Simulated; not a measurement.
**The substitutional impurity Cs_Zn in ZnS (F-43m) at charge +1**

Aim: the structure, spin and electronic states of Cs_Zn in ZnS (F-43m) with charge +1. The model is a cell of 54 host atoms with 1 Zn taken out and 1 Cs put in.

Method: plane-wave PAW DFT, r2SCAN; relaxation and single points of a defect supercell at fixed charge in a uniform background.

## 1. The structure

The cell holds 54 atoms: 26 Zn, 27 S and 1 Cs. Its edges and angles: a = 11.435 Å, b = 11.435 Å, c = 11.435 Å, α = 60.0°, β = 60.0°, γ = 60.0°. It derives from ZnS (space group F-43m). Nearest the centre at fractional (0.667, 0.333, 0.667): Cs47 at 0.00 Å, S22 at 2.33 Å, S40 at 2.33 Å, S24 at 2.33 Å, S28 at 2.33 Å, Zn43 at 3.81 Å, Zn35 at 3.81 Å, Zn11 at 3.81 Å. The cell carries charge +1.

Screening for the image-charge correction: ε∞ = 6.09, ε0 = 9.21, computed on the host (DFPT, PBEsol, on the r2SCAN cell), and a cell off the functional's own equilibrium shifts the ionic part.

The cell's shortest repeat is 11.4 Å.

## 2. Relaxation, r2SCAN

Each atom starts 0.05 Å or so off its site in a random direction: a symmetric start keeps its symmetry, and would miss off-centre moves and Jahn–Teller distortions. Forces are taken at one point at (¼, ¼, ¼). The cell holds 1 electron fewer than the neutral one, with a uniform background that keeps it neutral on the whole.

Contents of qp1.relax/input.yaml:

```yaml
crystal:
  lattice:
    - [0.0, 8.08548368, 8.08548368]
    - [8.08548368, 0.0, 8.08548368]
    - [8.08548368, 8.08548368, 0.0]
  atoms:
    - { symbol: Zn, position: [0.0, 0.0, 0.0] }
    - { symbol: S, position: [0.25, 0.25, 0.25] }
    - { symbol: Zn, position: [0.0, 0.0, 0.33333333] }
    - { symbol: S, position: [0.25, 0.25, 0.58333333] }
    - { symbol: Zn, position: [0.0, 0.0, 0.66666667] }
    - { symbol: S, position: [0.25, 0.25, 0.91666667] }
    - { symbol: Zn, position: [0.0, 0.33333333, 0.0] }
    - { symbol: S, position: [0.25, 0.58333333, 0.25] }
    - { symbol: Zn, position: [0.0, 0.33333333, 0.33333333] }
    - { symbol: S, position: [0.25, 0.58333333, 0.58333333] }
    - { symbol: Zn, position: [0.0, 0.33333333, 0.66666667] }
    - { symbol: S, position: [0.25, 0.58333333, 0.91666667] }
    - { symbol: Zn, position: [0.0, 0.66666667, 0.0] }
    - { symbol: S, position: [0.25, 0.91666667, 0.25] }
    - { symbol: Zn, position: [0.0, 0.66666667, 0.33333333] }
    - { symbol: S, position: [0.25, 0.91666667, 0.58333333] }
    - { symbol: Zn, position: [0.0, 0.66666667, 0.66666667] }
    - { symbol: S, position: [0.25, 0.91666667, 0.91666667] }
    - { symbol: Zn, position: [0.33333333, 0.0, 0.0] }
    - { symbol: S, position: [0.58333333, 0.25, 0.25] }
    - { symbol: Zn, position: [0.33333333, 0.0, 0.33333333] }
    - { symbol: S, position: [0.58333333, 0.25, 0.58333333] }
    - { symbol: Zn, position: [0.33333333, 0.0, 0.66666667] }
    - { symbol: S, position: [0.58333333, 0.25, 0.91666667] }
    - { symbol: Zn, position: [0.33333333, 0.33333333, 0.0] }
    - { symbol: S, position: [0.58333333, 0.58333333, 0.25] }
    - { symbol: Zn, position: [0.33333333, 0.33333333, 0.33333333] }
    - { symbol: S, position: [0.58333333, 0.58333333, 0.58333333] }
    - { symbol: Zn, position: [0.33333333, 0.33333333, 0.66666667] }
    - { symbol: S, position: [0.58333333, 0.58333333, 0.91666667] }
    - { symbol: Zn, position: [0.33333333, 0.66666667, 0.0] }
    - { symbol: S, position: [0.58333333, 0.91666667, 0.25] }
    - { symbol: Zn, position: [0.33333333, 0.66666667, 0.33333333] }
    - { symbol: S, position: [0.58333333, 0.91666667, 0.58333333] }
    - { symbol: Zn, position: [0.33333333, 0.66666667, 0.66666667] }
    - { symbol: S, position: [0.58333333, 0.91666667, 0.91666667] }
    - { symbol: Zn, position: [0.66666667, 0.0, 0.0] }
    - { symbol: S, position: [0.91666667, 0.25, 0.25] }
    - { symbol: Zn, position: [0.66666667, 0.0, 0.33333333] }
    - { symbol: S, position: [0.91666667, 0.25, 0.58333333] }
    - { symbol: Zn, position: [0.66666667, 0.0, 0.66666667] }
    - { symbol: S, position: [0.91666667, 0.25, 0.91666667] }
    - { symbol: Zn, position: [0.66666667, 0.33333333, 0.0] }
    - { symbol: S, position: [0.91666667, 0.58333333, 0.25] }
    - { symbol: Zn, position: [0.66666667, 0.33333333, 0.33333333] }
    - { symbol: S, position: [0.91666667, 0.58333333, 0.58333333] }
    - { symbol: Cs, position: [0.66666667, 0.33333333, 0.66666667] }
    - { symbol: S, position: [0.91666667, 0.58333333, 0.91666667] }
    - { symbol: Zn, position: [0.66666667, 0.66666667, 0.0] }
    - { symbol: S, position: [0.91666667, 0.91666667, 0.25] }
    - { symbol: Zn, position: [0.66666667, 0.66666667, 0.33333333] }
    - { symbol: S, position: [0.91666667, 0.91666667, 0.58333333] }
    - { symbol: Zn, position: [0.66666667, 0.66666667, 0.66666667] }
    - { symbol: S, position: [0.91666667, 0.91666667, 0.91666667] }
  host:
    repeats: [3, 3, 3]
    atoms:
      - { symbol: Zn, position: [0.0, 0.0, 0.0] }
      - { symbol: S, position: [0.75, 0.75, 0.75] }
total_charge: 1
basis:
  ecutwfc: 500
  xc_grid: 2
hamiltonian:
  xc: r2scan
  pseudopotentials: { kind: paw, paw: { folder: soft_1 } }
kpoints:
  mp_grid: { grid: [1, 1, 1], shift: [0.25, 0.25, 0.25] }
scf:
  occupations: { method: fixed }
  max_iter: 80
output:
  forces: true
  charged_corrections:
    epsilon: 6.09
    static_epsilon: 9.21
    defect_position: [0.666667, 0.333333, 0.666667]
relax:
  f_tol: 0.02
  max_steps: 80
  random_displacement: { amplitude: 0.05, seed: 6600 }
checkpoint:
  write: "../qp1.relax.run"
  compress: false
  write_wavefunctions: true
  write_every: 100000
```

Run with:

```bash
> dft run input.yaml --threads 4 --pin off --max-ram 15073MiB --backend cpu --events-out ev --progress --plain --runs-dir out
```

Numbers of over 12 decimals in the logs are rounded to 6 here.

The log of the run:

```text
[... repeated set-up lines and file paths are left out, and long positions are rounded to six places ...]
Engine: dft, aarch64-unknown-linux-gnu
Pseudopotentials: kind: paw
Pseudopotential: Zn, paw, valence charge 12, recommended cutoff 500 eV (meta_gga), soft_1/Zn.paw
Pseudopotential: S, paw, valence charge 6, recommended cutoff 500 eV (meta_gga), soft_1/S.paw
Pseudopotential: Cs, paw, valence charge 9, recommended cutoff 500 eV (meta_gga), soft_1/Cs.paw
Functional definition: r2SCAN
  parameter k0 = 0.174
  parameter k1 = 0.065
  parameter a1 = 4.9479
  exchange = r2scan_x(k0 = k0, k1 = k1, a1 = a1)
  correlation = r2scan_c
Crystal: 54 atoms, lattice volume = 1057.178 Å³
Basis set: ecut = 500 eV, 26813 PW (Γ), exchange–correlation on 180×180×180 points (8 copies of the dense FFT grid, shifted against one another)
Bands: 295, of which v1, the nominal top of the filled ones, is band 241 counted from 1 (240 counted from 0)
Symmetry: 1 space group operations
k-points: 1
Non-local potential: Zn, projectors of the file, l = 0: 2, l = 1: 2, l = 2: 3, l = 3: 1
Non-local potential: S, projectors of the file, l = 0: 2, l = 1: 2, l = 2: 1
Non-local potential: Cs, projectors of the file, l = 0: 3, l = 1: 2, l = 2: 2, l = 3: 2
PAW form: soft (Blöchl's): semilocal exchange-correlation on the pseudo side does not see the compensation charge
PAW frozen core: Zn, regenerated for the run's functional (the file was generated under x = pbe(κ = 0.804, μ = 0.219515), c = pbe(β = 0.066725))
PAW frozen core: S, regenerated for the run's functional (the file was generated under x = pbe(κ = 0.804, μ = 0.219515), c = pbe(β = 0.066725))
PAW frozen core: Cs, regenerated for the run's functional (the file was generated under x = pbe(κ = 0.804, μ = 0.219515), c = pbe(β = 0.066725))
PAW one-centre angular grid: Zn, 590 points (default); XC on 160 Gauss nodes
PAW one-centre angular grid: S, 302 points (default); XC on 160 Gauss nodes
PAW one-centre angular grid: Cs, 302 points (default); XC on 160 Gauss nodes
Initial density: superposition of atomic densities (chi_scale 0.1, normalization cell, long waves kept (reshape's long-wave potential 0.07 eV rms))
Initial wavefunctions: pseudopotential atomic-orbital guess
Functional: x = r2scan, c = r2scan; τ floored in thin density (d = 2e-4 eV/Å³)
SCF iter   1: F=—  HF=-116660.776472 eV  |F-HF|=—  |Δ(HF+E_count)|=         —  Δρ=5.99e-2  dr2=3.55e1  dr2_τ=6.35e-1  ethr=3.10e-3  ⟨swp⟩=5.0  Hψ=1080  notcnv=0  defer=52
preconditioner: auto → Resta (q_TF=auto, 2.394 Å⁻¹)  ε∞=5.4  [insulator: Δε(μ)=0.047 eV  Ē_g=11.940 eV  n_scr=258 (ndim 8)  ℏωp=25.1 eV  f_vac=0.000  ε∞_Penn≈5.4]
SCF iter   2: F=—  HF=-116655.827409 eV  |F-HF|=—  |Δ(HF+E_count)|=    4.95e0  Δρ=2.08e-2  dr2=4.53e0  dr2_τ=1.87e-1  ethr=3.10e-3  ⟨swp⟩=3.0  Hψ=540  notcnv=0  defer=52
SCF iter   3: F=—  HF=-116655.670185 eV  |F-HF|=—  |Δ(HF+E_count)|=   1.57e-1  Δρ=1.37e-2  dr2=1.58e0  dr2_τ=2.25e-2  ethr=9.39e-4  ⟨swp⟩=3.0  Hψ=535  notcnv=0  defer=52
SCF iter   4: F=—  HF=-116655.792112 eV  |F-HF|=—  |Δ(HF+E_count)|=   1.22e-1  Δρ=8.66e-3  dr2=8.32e-1  dr2_τ=2.61e-2  ethr=3.28e-4  ⟨swp⟩=3.0  Hψ=489  notcnv=0  defer=52
SCF iter   5: F=—  HF=-116655.759665 eV  |F-HF|=—  |Δ(HF+E_count)|=   3.24e-2  Δρ=5.77e-3  dr2=5.35e-1  dr2_τ=1.74e-2  ethr=1.73e-4  ⟨swp⟩=3.0  Hψ=566  notcnv=0  defer=52
SCF iter   6: F=—  HF=-116655.749266 eV  |F-HF|=—  |Δ(HF+E_count)|=   1.04e-2  Δρ=2.68e-3  dr2=1.31e-1  dr2_τ=6.26e-3  ethr=1.11e-4  ⟨swp⟩=3.0  Hψ=487  notcnv=0  defer=52
SCF iter   7: F=—  HF=-116655.734253 eV  |F-HF|=—  |Δ(HF+E_count)|=   1.50e-2  Δρ=1.43e-3  dr2=3.36e-2  dr2_τ=4.87e-4  ethr=2.71e-5  ⟨swp⟩=3.0  Hψ=488  notcnv=0  defer=52
SCF iter   8: F=—  HF=-116655.732839 eV  |F-HF|=—  |Δ(HF+E_count)|=   1.41e-3  Δρ=8.07e-4  dr2=8.91e-3  dr2_τ=2.38e-4  ethr=6.97e-6  ⟨swp⟩=3.0  Hψ=489  notcnv=0  defer=52
SCF iter   9: F=—  HF=-116655.732982 eV  |F-HF|=—  |Δ(HF+E_count)|=   1.43e-4  Δρ=5.56e-4  dr2=5.02e-3  dr2_τ=1.28e-4  ethr=1.85e-6  ⟨swp⟩=2.0  Hψ=508  notcnv=0  defer=52
SCF iter  10: F=—  HF=-116655.733064 eV  |F-HF|=—  |Δ(HF+E_count)|=   8.20e-5  Δρ=6.41e-4  dr2=7.28e-3  dr2_τ=1.54e-4  ethr=1.04e-6  ⟨swp⟩=2.0  Hψ=457  notcnv=0  defer=52
SCF iter  11: F=—  HF=-116655.732889 eV  |F-HF|=—  |Δ(HF+E_count)|=   1.75e-4  Δρ=1.55e-4  dr2=2.78e-4  dr2_τ=3.12e-5  ethr=1.04e-6  ⟨swp⟩=1.0  Hψ=245  notcnv=0  defer=52
SCF iter  12: F=—  HF=-116655.732906 eV  |F-HF|=—  |Δ(HF+E_count)|=   1.64e-5  Δρ=2.71e-4  dr2=1.20e-3  dr2_τ=1.71e-5  ethr=5.77e-8  ⟨swp⟩=2.0  Hψ=458  notcnv=0  defer=52
SCF iter  13: F=—  HF=-116655.732878 eV  |F-HF|=—  |Δ(HF+E_count)|=   2.77e-5  Δρ=9.05e-5  dr2=1.33e-4  dr2_τ=7.45e-7  ethr=5.77e-8  ⟨swp⟩=1.0  Hψ=245  notcnv=0  defer=52
SCF iter  14: F=-116655.732871 eV  HF=-116655.732877 eV  |F-HF|=5.69e-6  |Δ(HF+E_count)|=   1.08e-6  Δρ=2.19e-5  dr2=8.01e-6  dr2_τ=5.21e-7  ethr=2.07e-9  ⟨swp⟩=4.0  Hψ=1236  notcnv=0
SCF 1 converged in 14 iterations: F = -116655.732871 eV  dr2 = 8.01e-6
  greatest PAW one-centre occupation: 0.984 electrons in one spin orbital (limit 2), on the Zn atom at site 48 (counted from 0), in its partial waves of l = 2
relax step   1: F+E_penalty+E_count = -116655.73287111 eV  Δ(F+E_penalty+E_count) = +0.000e0 eV  max|allowed force component| = 4.247e0 eV/Å  Δτ_max = 0.0000 Å  (14 SCF iters, dr2 threshold 1.00e-5 eV, accepted)
[... the SCF cycles and remarks between the steps are left out from here to the last step ...]
relax step   2: F+E_penalty+E_count = -116659.74103402 eV  Δ(F+E_penalty+E_count) = -4.008e0 eV  max|allowed force component| = 3.094e0 eV/Å  Δτ_max = 0.1949 Å  (6 SCF iters, dr2 threshold 1.00e-4 eV, accepted)
relax step   3: F+E_penalty+E_count = -116661.75712247 eV  Δ(F+E_penalty+E_count) = -2.016e0 eV  max|allowed force component| = 2.088e0 eV/Å  Δτ_max = 0.1948 Å  (7 SCF iters, dr2 threshold 1.00e-4 eV, accepted)
relax step   4: F+E_penalty+E_count = -116662.81782250 eV  Δ(F+E_penalty+E_count) = -1.061e0 eV  max|allowed force component| = 1.059e0 eV/Å  Δτ_max = 0.1996 Å  (7 SCF iters, dr2 threshold 1.00e-4 eV, accepted)
relax step   5: F+E_penalty+E_count = -116663.25733023 eV  Δ(F+E_penalty+E_count) = -4.395e-1 eV  max|allowed force component| = 3.357e-1 eV/Å  Δτ_max = 0.1968 Å  (7 SCF iters, dr2 threshold 1.00e-4 eV, accepted)
relax step   6: F+E_penalty+E_count = -116663.43154382 eV  Δ(F+E_penalty+E_count) = -1.742e-1 eV  max|allowed force component| = 1.942e-1 eV/Å  Δτ_max = 0.2000 Å  (8 SCF iters, dr2 threshold 1.13e-5 eV, accepted)
[...]
relax step  11: F+E_penalty+E_count = -116664.32901004 eV  Δ(F+E_penalty+E_count) = -1.568e-1 eV  max|allowed force component| = 2.831e-1 eV/Å  Δτ_max = 0.1668 Å  (6 SCF iters, dr2 threshold 1.00e-4 eV, accepted)
relax step  12: F+E_penalty+E_count = -116664.41566231 eV  Δ(F+E_penalty+E_count) = -8.665e-2 eV  max|allowed force component| = 3.042e-1 eV/Å  Δτ_max = 0.1861 Å  (6 SCF iters, dr2 threshold 4.75e-5 eV, accepted)
relax step  13: F+E_penalty+E_count = -116664.47206891 eV  Δ(F+E_penalty+E_count) = -5.641e-2 eV  max|allowed force component| = 1.168e-1 eV/Å  Δτ_max = 0.1005 Å  (6 SCF iters, dr2 threshold 5.49e-5 eV, accepted)
relax step  14: F+E_penalty+E_count = -116664.48041064 eV  Δ(F+E_penalty+E_count) = -8.342e-3 eV  max|allowed force component| = 1.775e-1 eV/Å  Δτ_max = 0.1193 Å  (8 SCF iters, dr2 threshold 2.01e-6 eV, accepted)
relax step  15: F+E_penalty+E_count = -116664.50057473 eV  Δ(F+E_penalty+E_count) = -2.016e-2 eV  max|allowed force component| = 3.457e-2 eV/Å  Δτ_max = 0.0513 Å  (6 SCF iters, dr2 threshold 4.65e-6 eV, accepted)
relax step  16: F+E_penalty+E_count = -116664.49777236 eV  Δ(F+E_penalty+E_count) = +2.802e-3 eV  max|allowed force component| = 6.856e-2 eV/Å  Δτ_max = 0.0755 Å  (9 SCF iters, rejected (line search))
SCF iter   1: F=—  HF=-116664.455734 eV  |F-HF|=—  |Δ(HF+E_count)|=         —  Δρ=1.32e-3  dr2=1.31e-2  dr2_τ=4.42e-2  ethr=2.69e-5  ⟨swp⟩=7.0  Hψ=723  notcnv=0  defer=52
SCF iter   2: F=—  HF=-116664.500961 eV  |F-HF|=—  |Δ(HF+E_count)|=   4.52e-2  Δρ=6.66e-4  dr2=2.22e-3  dr2_τ=6.88e-5  ethr=2.71e-6  ⟨swp⟩=3.0  Hψ=641  notcnv=0  defer=52
SCF iter   3: F=—  HF=-116664.501354 eV  |F-HF|=—  |Δ(HF+E_count)|=   3.93e-4  Δρ=2.18e-4  dr2=2.89e-4  dr2_τ=8.61e-6  ethr=4.60e-7  ⟨swp⟩=2.0  Hψ=461  notcnv=0  defer=52
SCF iter   4: F=—  HF=-116664.501461 eV  |F-HF|=—  |Δ(HF+E_count)|=   1.06e-4  Δρ=7.46e-5  dr2=4.62e-5  dr2_τ=5.36e-7  ethr=5.99e-8  ⟨swp⟩=2.0  Hψ=488  notcnv=0  defer=52
SCF iter   5: F=—  HF=-116664.502091 eV  |F-HF|=—  |Δ(HF+E_count)|=   6.30e-4  Δρ=2.96e-5  dr2=1.32e-5  dr2_τ=1.66e-7  ethr=9.59e-9  ⟨swp⟩=2.0  Hψ=456  notcnv=0  defer=48
SCF iter   6: F=—  HF=-116664.502091 eV  |F-HF|=—  |Δ(HF+E_count)|=   2.39e-7  Δρ=7.74e-6  dr2=1.13e-6  dr2_τ=1.66e-8  ethr=2.75e-9  ⟨swp⟩=2.0  Hψ=487  notcnv=0  defer=48
SCF iter   7: F=-116664.502091 eV  HF=-116664.502091 eV  |F-HF|=2.16e-8  |Δ(HF+E_count)|=   1.01e-7  Δρ=2.24e-6  dr2=6.68e-8  dr2_τ=2.30e-9  ethr=2.07e-11  ⟨swp⟩=4.0  Hψ=1420  notcnv=0
SCF 17 converged in 7 iterations: F = -116664.502091 eV  dr2 = 6.68e-8
relax step  17: F+E_penalty+E_count = -116664.50209113 eV  Δ(F+E_penalty+E_count) = -1.516e-3 eV  max|allowed force component| = 9.029e-3 eV/Å  Δτ_max = 0.0251 Å  (7 SCF iters, accepted)
NSCF: frozen V_eff on 1 k-points
the band table was solved once a step of the walk had ended and its energy, with any forces and stress, was formed, with the checks that follow a solve (1309 applications of the Hamiltonian). They found nothing against the state; [...]
iter 1 solved again at ethr=1.38e-11 eV; its pass at ethr=3.10e-3 eV (dr2=6.66e-8 eV) is discarded
SCF iter   1: F=—  HF=-116664.502091 eV  |F-HF|=—  |Δ(HF+E_count)|=         —  Δρ=2.24e-6  dr2=6.67e-8  dr2_τ=2.30e-9  ethr=1.38e-11  ⟨swp⟩=1.0  Hψ=821  notcnv=0
SCF iter   2: F=-116664.502091 eV  HF=-116664.502091 eV  |F-HF|=4.07e-10  |Δ(HF+E_count)|=  6.98e-10  Δρ=1.30e-6  dr2=2.77e-8  dr2_τ=2.70e-10  ethr=1.38e-11  ⟨swp⟩=4.0  Hψ=976  notcnv=0
SCF 18 converged in 2 iterations: F = -116664.502091 eV  dr2 = 2.77e-8
NSCF: frozen V_eff on 1 k-points
the band table was solved once a step of the walk had ended and its energy, with any forces and stress, was formed, with the checks that follow a solve (911 applications of the Hamiltonian). They found nothing against the state; [...]
SCF converged after 2 iterations
Free energy (F): -116664.502091 eV
Harris-Foulkes:  -116664.502091 eV  (|F-HF|=4.07e-10)
Internal energy: -116664.502091 eV  (E = F + TS)
E sigma→0 (E₀):  -116664.502091 eV
Fermi energy:    5.888741 eV
--- Per-component energies (eV) ---
  E_band       = 22.205742
  E_kinetic    = 6810.667967
  E_local      = -59757.032170  (includes V_loc(G=0)·N_el)
  E_nonlocal   = 22431.242042
  E_hartree    = 22928.644789
  E_xc         = -4254.540931
  E_vxc        = -3890.564949  (∫ρ·V_xc dr)
  E_paw        = -71567.877254  (= ΣΔE_a)
  E_vpaw       = -11617.218643  (= ΣTr[D̂ρ^β])
  E_aug_tail   = 0.001885  (compensation charges beyond the density's cutoff)
  E_vtau       = 187.822171  (kinetic-family band-sum trace: ∫τ·v_τ [+ j·A + Jᵃ·Aᵃ] dr)
  E_ewald      = -33247.946561
  E_core_change = -7.661860  (= ΣΔE_core)
  E_smearing   = -0.000000  (= −TS)
  E_closure    = 0.000000  (closes the sum)
  E_deformation_potential = 12.283164  (in the stress; not in F)
  Σ components = -116664.502091   (vs F -116664.502091, Δ=0.00e0)
--- Forces (eV/Å), atoms counted from 1 ---
  atom   1  Zn     0.00123690    -0.00025986     0.00277465
  atom   2  S      0.00100763    -0.00349887    -0.00033292
  [... 8 atoms left out ...]
  atom  11  Zn     0.00007531    -0.00029125    -0.00041280
  [... 10 atoms left out ...]
  atom  22  S      0.00020285     0.00012740    -0.00470907
  [... 1 atom left out ...]
  atom  24  S      0.00029707    -0.00038086    -0.00303579
  atom  25  Zn     0.00142058    -0.00348851     0.00195230
  [... 2 atoms left out ...]
  atom  28  S      0.00612016    -0.00063022    -0.00731152
  [... 6 atoms left out ...]
  atom  35  Zn    -0.00310893     0.00188229     0.00840938
  [... 4 atoms left out ...]
  atom  40  S     -0.00842445     0.00236486     0.00651247
  [... 2 atoms left out ...]
  atom  43  Zn     0.00170717    -0.00126311     0.00126055
  [... 3 atoms left out ...]
  atom  47  Cs     0.00654336    -0.00523470     0.00308552
  [... 5 atoms left out ...]
  atom  53  Zn    -0.00183618    -0.00078171     0.00316864
  [... 1 atom left out ...]
  max |Σ_I F_I| component: 6.38e-4 eV/Å
--- Charged-cell corrections in eV (Makov–Payne, q = +1.000 e, ε = 9.210) ---
  F (periodic)     = -116664.502091  (uncorrected; the corrections below are reported, never added to it)
  E_corr1          = +0.221642  (monopole, q²α_M/2εL)
  F Makov-Payne    = -116664.280449  (F + E_corr1; no measured alignment; for a localised charge, not one spread in a band: unchecked)
  no potential alignment in this run, which stands beside a crystal: run the host's input off dft write-host-input, and read the two finished runs by dft place-levels (neither reads a slab, a wire or a sheet, whose cell leaves a vacuum)
--- Band table (eV) ---
  k-point 0: bands = ["-14.9662", "-9.3584", "-7.8122", "-7.4858", [... 287 left out ...] "12.9985", "13.0638", "13.1328", "13.2000"]
--- Relaxed structure (17 steps of the walk, 16 accepted, 0 SCFs on fresh bases) ---
  F+E_penalty+E_count = -116664.50209113 eV   max|allowed force component| = 9.029e-3 eV/Å
  atoms:
    - { symbol: Zn, position: [0.001253, -0.003561, 0.000156] }
    - { symbol: S, position: [0.260014, 0.254677, 0.240502] }
    [... 8 atoms left out ...]
    - { symbol: Zn, position: [0.017256, 0.315668, 0.672011] }
    [... 10 atoms left out ...]
    - { symbol: S, position: [0.583831, 0.247408, 0.586075] }
    [... 1 atom left out ...]
    - { symbol: S, position: [0.581939, 0.247655, 0.918424] }
    - { symbol: Zn, position: [0.340406, 0.325258, -0.003884] }
    [... 2 atoms left out ...]
    - { symbol: S, position: [0.490298, 0.709554, 0.567834] }
    [... 6 atoms left out ...]
    - { symbol: Zn, position: [0.292535, 0.638389, 0.700774] }
    [... 4 atoms left out ...]
    - { symbol: S, position: [1.017321, 0.184142, 0.566787] }
    [... 2 atoms left out ...]
    - { symbol: Zn, position: [0.663319, 0.327324, 7.06940617600238e-5] }
    [... 3 atoms left out ...]
    - { symbol: Cs, position: [0.714182, 0.415531, 0.603309] }
    [... 5 atoms left out ...]
    - { symbol: Zn, position: [0.654358, 0.694177, 0.676025] }
    [... 1 atom left out ...]
```

It took 8.8 min on 4 threads of Arm Neoverse V1, shared host; peak memory 2.9 GiB; 34 min of CPU time.

Step by step:

```csv
step,energy less that of the first step (eV),largest force component (eV/Å)
1,0.0000,4.2466
2,-4.0082,3.0940
3,-6.0243,2.0879
4,-7.0850,1.0594
5,-7.5245,0.3357
6,-7.6987,0.1942
7,-7.8242,0.2277
8,-7.9592,0.3362
9,-8.2112,0.4049
10,-8.4394,0.3676
11,-8.5961,0.2831
12,-8.6828,0.3042
13,-8.7392,0.1168
14,-8.7475,0.1775
15,-8.7677,0.0346
16,-8.7649,0.0686
17,-8.7692,0.0090
```

Relaxation step 16 was tried and not accepted.

The atoms that moved most (Å, from the sites as typed, ahead of the random displacement, the mean shift of all atoms taken out):

```csv
atom,dx,dy,dz,length
S28,0.890,-0.878,0.269,1.279
Cs47,0.148,-0.128,1.049,1.067
S40,-0.671,0.680,0.282,0.996
Zn35,0.042,-0.054,-0.558,0.562
S16,-0.269,0.285,0.274,0.477
Zn5,0.052,-0.051,-0.387,0.394
Zn51,0.007,-0.304,0.122,0.327
Zn53,0.293,-0.024,0.123,0.319
```

The largest force component ends at 0.0090 eV/Å, within the tolerance of 0.02 eV/Å. The energy fell by 8.77 eV, counted from the randomly displaced start.

Neighbours of Cs47 at the end:

```csv
atom,distance (Å)
S28,3.015
S24,3.081
S22,3.081
S40,3.111
Zn53,3.348
S46,3.354
S44,3.364
Zn51,3.374
```

Among the atoms that came to bonding distance: S28–S16 2.17 Å (from 3.81).

(Continued in part 2 of 2.)

[Logs are printed without paths, hosts, clocks, repeated set-up lines and the standing remarks that a program may print on its own settings, such as how far it seeks lower states.]

[Hosts, paths, dates, database ids (printed as entryN), source tags and the programs' standing remarks are cut or masked in the printed files.]

[A defect's name tells the site on which it was built; relaxed atoms can leave that site.]

[For some hosts the program warned that the k-mesh of the response run may be too coarse for force constants and the static dielectric constant; such warnings are not shown here.]
